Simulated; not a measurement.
# V_Ga (−2) in a 72-atom cell of GaN (P6_3mc), part 2 of 2

Aim: the structure, spin and electronic states of V_Ga in GaN (P6_3mc) with charge −2. The model is a cell of 72 host atoms with 1 Ga taken out.

Plane-wave PAW DFT, r2SCAN; relaxation and single points of a defect supercell at fixed charge in a uniform background.

So far: The structure; Relaxation, r2SCAN.

### 3. Single point on the relaxed structure

Level of this step: plane-wave PAW DFT, r2SCAN; single point of a charged defect supercell on the structure relaxed with r2SCAN; PAW set soft_1.

Defect states can disperse in a cell of this size, so the energy is taken again at a 2×2×2 shifted mesh, on the relaxed structure. This run also reports how far each state near the gap is spread, and the spin density at the nuclei.

The sampling is now a 2×2×2 shifted mesh.

File qm2_M1.point/input.yaml:

```yaml
crystal:
  checkpoint: "../qm2_M1.relax.run"
  host: checkpoint
total_charge: -2
basis:
  ecutwfc: 500
  xc_grid: 2
hamiltonian:
  xc: r2scan
  pseudopotentials: { kind: paw, paw: { folder: soft_1 } }
kpoints:
  mp_grid: { grid: [2, 2, 2], shift: [0.5, 0.5, 0.5] }
magnetization:
  spin_polarized: true
  initial_magnetization: 1
  spin_locking: { lock_magnetization: hard }
scf:
  occupations: { method: fermi_dirac, width: 0.01 }
  max_iter: 100
output:
  forces: true
  eigenvalues: true
  charged_corrections:
    epsilon: [5.83, 5.83, 6.02]
    static_epsilon: [10.1, 10.1, 11.19]
    defect_position: [0.444444, 0.555556, 0.499553]
  eigenstates: { localisation: true }
  populations: true
  efg: {}
checkpoint:
  read: "../qm2_M1.relax.run"
  write: "../qm2_M1.point.run"
  compress: false
  write_wavefunctions: false
  write_every: 100000
```

The run is started by

```bash
dft run input.yaml --threads 8 --pin off --max-ram 15073MiB --backend cpu --events-out ev --progress --plain --runs-dir out
```

Numbers of over 12 decimals in the logs are rounded to 6 here.

The program printed:

```text
[...]
crystal.checkpoint: the structure is that of <dir>, a `relax` run, at its step 7: its result, under r2scan at a charge of -2 e; 71 atoms read, 0 with a starting moment; crystal.structure_sha256 for this input is
[...]
Crystal: 71 atoms, lattice volume = 818.845 Å³
Basis set: ecut = 500 eV, 20899 PW (Γ), exchange–correlation on 144×144×160 points (8 copies of the dense FFT grid, shifted against one another)
Bands: 390, of which v1, the nominal top of the filled ones, is band 319 counted from 1 (318 counted from 0)
Symmetry: 1 space group operations
[...]
k-points: 4 of 8 (time reversal used)
[...]
Stability of the state it starts from, as read at its close in the collinear treatment: not read, because the mixer in use, unlike msr1, does not test its closes by its own steps (another_mixer); its run was given moments
Starting moments: Σ|m| = 1 μB on 71 of 71 sites; this step starts from the density that it was given
[...]
SCF iter  17: F=-146532.568395 eV  HF=-146532.568395 eV  |F-HF|=1.75e-9  |Δ(HF+E_count)|=   5.70e-9  Δρ=6.87e-7 (↑5.37e-7 ↓6.87e-7)  dr2=8.04e-9  dr2_τ=8.02e-11  dr2_m=3.14e-10  M=1.000 μB ∫|m|=1.216 μB  ethr=6.19e-12  ⟨swp⟩=3.0  Hψ=6872  notcnv=0
SCF 1 converged in 17 iterations: F = -146532.568395 eV  dr2 = 8.04e-9
[...]
this state was not tested for a lower state beside it, because the mixer in use, unlike msr1, does not test its closes by its own steps (another_mixer; see scf.mixing.algorithm and scf.lower_state_search)
SCF converged after 17 iterations
Magnetization: 1.0000 μB (319.0000 up, 318.0000 down)
Absolute magnetization: 1.2166 μB (∫|ρ↑−ρ↓|, with the PAW one-centre terms)
[...]
Per-site moments (μB) at R_I (Å): [(-1.7437024798771654e-5, 0.800131), (0.00079429, 0.768371), (0.000321027, 0.799768), [... 68 left out ...]
Free energy (F): -146532.568395 eV
[...]
Internal energy: -146532.561649 eV  (E = F + TS)
E sigma→0 (E₀):  -146532.565022 eV
Entropy (-TS):   -0.006745 eV (-0.095 meV/atom)
Fermi energy:    10.128235 (↑ 11.043551, ↓ 10.128235) eV
[...]
--- Forces (eV/Å), atoms counted from 1 ---
  atom   1  Ga     0.04356859     0.01224010     0.01715675
  atom   2  Ga     0.14005693    -0.07884002     0.07654124
  [... 6 atoms left out ...]
  atom   9  Ga     0.02435781     0.01546865    -0.12179879
  [... 1 atom left out ...]
  atom  11  N     -0.02174821    -0.03219295     0.00320398
  [... 1 atom left out ...]
  atom  13  Ga    -0.02451547     0.00217578     0.01745167
  [... 20 atoms left out ...]
  atom  34  N      0.08123289    -0.04113829    -0.03828979
  [... 4 atoms left out ...]
  atom  39  N     -0.05325854     0.03122106     0.06838020
  atom  40  Ga    -0.00125785    -0.03233058    -0.12378007
  atom  41  Ga    -0.10043009     0.14905277     0.02875343
  atom  42  N      0.02382490     0.03136692     0.00281143
  [... 1 atom left out ...]
  atom  44  Ga    -0.01645672     0.01594383     0.01894590
  [... 20 atoms left out ...]
  atom  65  Ga     0.13363299    -0.08226492     0.07391285
  [... 6 atoms left out ...]
  max |Σ_I F_I| component: 6.39e-3 eV/Å
--- PAW observables at the nuclei: V_zz in 10²¹ V/m², potentials from the cell's mean, atoms counted from 1 ---
  [... 16 lines on atoms farther from the defect left out ...]
  atom   9  Ga V_zz =    -6.245850   η = 0.2845   by run symmetry: allowed
            electrostatic potential = -4135.043626 V   contact ρ = 191345.591883 e/Å³   contact ρ_s (e/Å³): all electrons -0.252839, valence -0.249061
  [... 2 lines on atoms farther from the defect left out ...]
  atom  11  N  V_zz =    -2.333471   η = 0.1711   by run symmetry: allowed
[...]
atom  13  Ga V_zz =    -7.446493   η = 0.2369   by run symmetry: allowed
[...]
atom  34  N  V_zz =    +1.106321   η = 0.2999   by run symmetry: allowed
[...]
atom  39  N  V_zz =    -4.753335   η = 0.0146   by run symmetry: allowed
[...]
atom  40  Ga V_zz =    -6.255293   η = 0.2819   by run symmetry: allowed
[...]
atom  41  Ga V_zz =    -6.385436   η = 0.1202   by run symmetry: allowed
[...]
atom  42  N  V_zz =    -2.354431   η = 0.1683   by run symmetry: allowed
[...]
atom  44  Ga V_zz =    -7.435042   η = 0.2394   by run symmetry: allowed
[...]
atom  65  Ga V_zz =    -5.926178   η = 0.2301   by run symmetry: allowed
[...]
F Makov-Payne    = n/a  (the rows are of the electrons' constant alone; dft place-levels tells what screens the charge)
[...]
--- Band table (eV; the first three rows and the last of 8) ---
[...]
[... further k-points left out ...]
--- Löwdin populations: 71 sites ---
  site symbol       q [e]    m [muB]
     0     Ga     12.1704    -0.0002
     1     Ga     12.1669    -0.0103
  [... 6 atoms left out ...]
     8     Ga     12.1688    -0.0090
  [... 1 atom left out ...]
    10      N      5.8029     0.2226
  [... 1 atom left out ...]
    12     Ga     12.1706    -0.0008
  [... 20 atoms left out ...]
    33      N      5.7229     0.4650
  [... 4 atoms left out ...]
    38      N      5.8593     0.0248
    39     Ga     12.1687    -0.0089
    40     Ga     12.1687    -0.0106
    41      N      5.8033     0.2212
  [... 1 atom left out ...]
    43     Ga     12.1706    -0.0008
  [... 20 atoms left out ...]
    64     Ga     12.1669    -0.0102
  [... 6 atoms left out ...]
  spilling = 0.001891 (of n_electrons = 637.000000)
```

Wall time 4.6 min (8 threads of Arm Neoverse V2, shared host); peak memory 11 GiB; 36 min of CPU time.

Under r2SCAN at a 2×2×2 shifted mesh the largest force component on this structure is 0.33 eV/Å, so it isn't at rest in these settings.

From eigenstates.tsv, first k-point; energies on the run's zero. The participation number counts the atoms that a state is spread over, of 71; bands count from 0.

| spin | band | energy (eV) | occupation | participation | largest share on | share |
| --- | --- | --- | --- | --- | --- | --- |
| down | 312 | 8.576 | 1.00 | 39.8 | N11 | 0.06 |
| down | 313 | 8.708 | 1.00 | 44.5 | N11 | 0.05 |
| down | 314 | 8.795 | 1.00 | 43.1 | N19 | 0.05 |
| down | 315 | 9.115 | 1.00 | 9.6 | N39 | 0.18 |
| down | 316 | 9.562 | 1.00 | 6.1 | N11 | 0.29 |
| down | 317 | 9.890 | 1.00 | 5.3 | N39 | 0.37 |
| down | 318 | 10.219 | 0.00 | 3.9 | N34 | 0.47 |
| down | 319 | 13.039 | 0.00 | 66.8 | N24 | 0.02 |
| down | 320 | 13.774 | 0.00 | 58.7 | N31 | 0.03 |
| down | 321 | 13.905 | 0.00 | 59.3 | N35 | 0.03 |
| down | 322 | 14.086 | 0.00 | 61.7 | Ga48 | 0.03 |
| up | 313 | 8.563 | 1.00 | 35.0 | N34 | 0.08 |
| up | 314 | 8.700 | 1.00 | 43.6 | N11 | 0.05 |
| up | 315 | 8.768 | 1.00 | 33.7 | N42 | 0.08 |
| up | 316 | 9.064 | 1.00 | 7.3 | N11 | 0.26 |
| up | 317 | 9.317 | 1.00 | 7.7 | N11 | 0.22 |
| up | 318 | 9.684 | 1.00 | 3.2 | N39 | 0.55 |
| up | 319 | 13.019 | 0.00 | 67.0 | N54 | 0.02 |
| up | 320 | 13.757 | 0.00 | 58.9 | N31 | 0.03 |
| up | 321 | 13.881 | 0.00 | 59.4 | N35 | 0.03 |
| up | 322 | 14.079 | 0.00 | 61.2 | Ga48 | 0.03 |
| up | 323 | 14.100 | 0.00 | 61.2 | Ga22 | 0.03 |

Löwdin populations of the atoms near the centre, and their excess over far atoms of the same element, which can also hold differences between inequivalent host sites (the log counts sites from 0):

| atom | distance from the centre (Å) | electrons | excess |
| --- | --- | --- | --- |
| N42 | 2.10 | 5.803 | -0.031 |
| N11 | 2.10 | 5.803 | -0.032 |
| N39 | 2.10 | 5.859 | 0.025 |
| N34 | 2.13 | 5.723 | -0.112 |
| Ga44 | 3.13 | 12.171 | 0.001 |
| Ga13 | 3.13 | 12.171 | 0.001 |
| Ga40 | 3.14 | 12.169 | -0.001 |
| Ga41 | 3.14 | 12.169 | 0.000 |

The largest moments in the atoms' spheres: N34 0.33, N11 0.16, N42 0.15, N58 0.05, N27 0.05, N50 0.03 μB.

Contact couplings A = (2/3) μ0 ge μB gN μN ρs / (2S h), for each element's most abundant magnetic isotope:

| atom | isotope | distance from the centre (Å) | contact spin density (e/Å³) | A (MHz) |
| --- | --- | --- | --- | --- |
| Ga57 | 69Ga | 3.15 | -0.560 | -89.2 |
| Ga26 | 69Ga | 3.16 | -0.559 | -89.2 |
| Ga33 | 69Ga | 3.16 | -0.450 | -71.8 |
| Ga10 | 69Ga | 3.14 | -0.367 | -58.5 |
| Ga41 | 69Ga | 3.14 | -0.366 | -58.3 |
| Ga2 | 69Ga | 3.15 | -0.348 | -55.5 |
| Ga65 | 69Ga | 3.14 | -0.347 | -55.3 |
| Ga9 | 69Ga | 3.14 | -0.253 | -40.3 |
| Ga40 | 69Ga | 3.14 | -0.251 | -40.1 |
| N34 | 14N | 2.13 | 0.567 | 27.1 |

From the caveats of place-levels on the r2SCAN run of this state at a 2×2×2 shifted mesh, each cut to its opening words:

- charge −2 (1 μB): it parts from the run at its places by a charge that spreads by about 1.5 Å along one vector (1.4 Å or more is wide), by its potential at epsilon [5.83, 5.83, [...]
- charge −2 (1 μB): its alignment with the host at atomic sites is doubtful: the mean over the far sites moves by +0.0591 eV from their farther parts to their nearer, more than [...]
- charge −2 (1 μB): the host's ions (past the first shell or, of a walk that freed a part, those that it held) aren't shown at rest: they stand up to 0.063 Å off their sites, 0.79 [...]
- charge −2 (1 μB): flagged: stability check not made

### 4. What came out

| Item | Value |
| --- | --- |
| charge | −2 |
| total moment | 1.00 μB, locked in the input |
| energy gained in the first finished relaxation of this state as set up | 2.62 eV, from the randomly displaced start |
| largest displacement from the ideal sites | 0.19 Å |
| atoms nearest to the centre | N 2.10, N 2.10, N 2.10, N 2.13, Ga 3.13, Ga 3.13, Ga 3.14, Ga 3.14, Ga 3.14, Ga 3.14, Ga 3.14, Ga 3.14, Ga 3.15, Ga 3.15 Å |
| correction by place-levels, image charge and alignment (r2SCAN) | 1.49 eV |
| states at the filling edge | filled in part |
| largest moment in an atom's sphere | 0.33 μB on N34 |

What this shows: At charge −2 the cell relaxes by 2.62 eV from its start (a figure that depends in part on that start) in its first finished relaxation; after the last one (r2SCAN) atoms stand up to 0.19 Å from the ideal sites. place-levels (r2SCAN) holds charge −2 at 1 μB, and puts (−1/−2) at 1.45 eV and (−2/−3) at 1.96 eV above the valence top, with a gap of 2.35 eV. The energy fell by 2.617 eV from the randomly displaced start; against the sites as typed, N34 ends farthest off, by 0.19 Å, once the mean shift is taken out. Against a neutral run at the same places, place-levels reads the difference in charge as wide (1.47 Å where it is widest against the cell, wide from 1.43 Å); the carrier so read can be that of either run. Under r2SCAN at a 2×2×2 shifted mesh, some levels at the filling edge are filled in part, under a smearing of 0.01 eV. Keep in mind: r2SCAN makes the gap too small and tends to spread out bound carriers; force components of up to 0.33 eV/Å remain in a run at the final settings.

[Logs are printed without paths, hosts, clocks, repeated set-up lines and the standing remarks that a program may print on its own settings, such as how far it seeks lower states.]

[Hosts, paths, dates, database ids (printed as entryN), source tags and the programs' standing remarks are cut or masked in the printed files.]

[A defect's name tells the site on which it was built; relaxed atoms can leave that site.]

[For some hosts the program warned that the k-mesh of the response run may be too coarse for force constants and the static dielectric constant; such warnings are not shown here.]
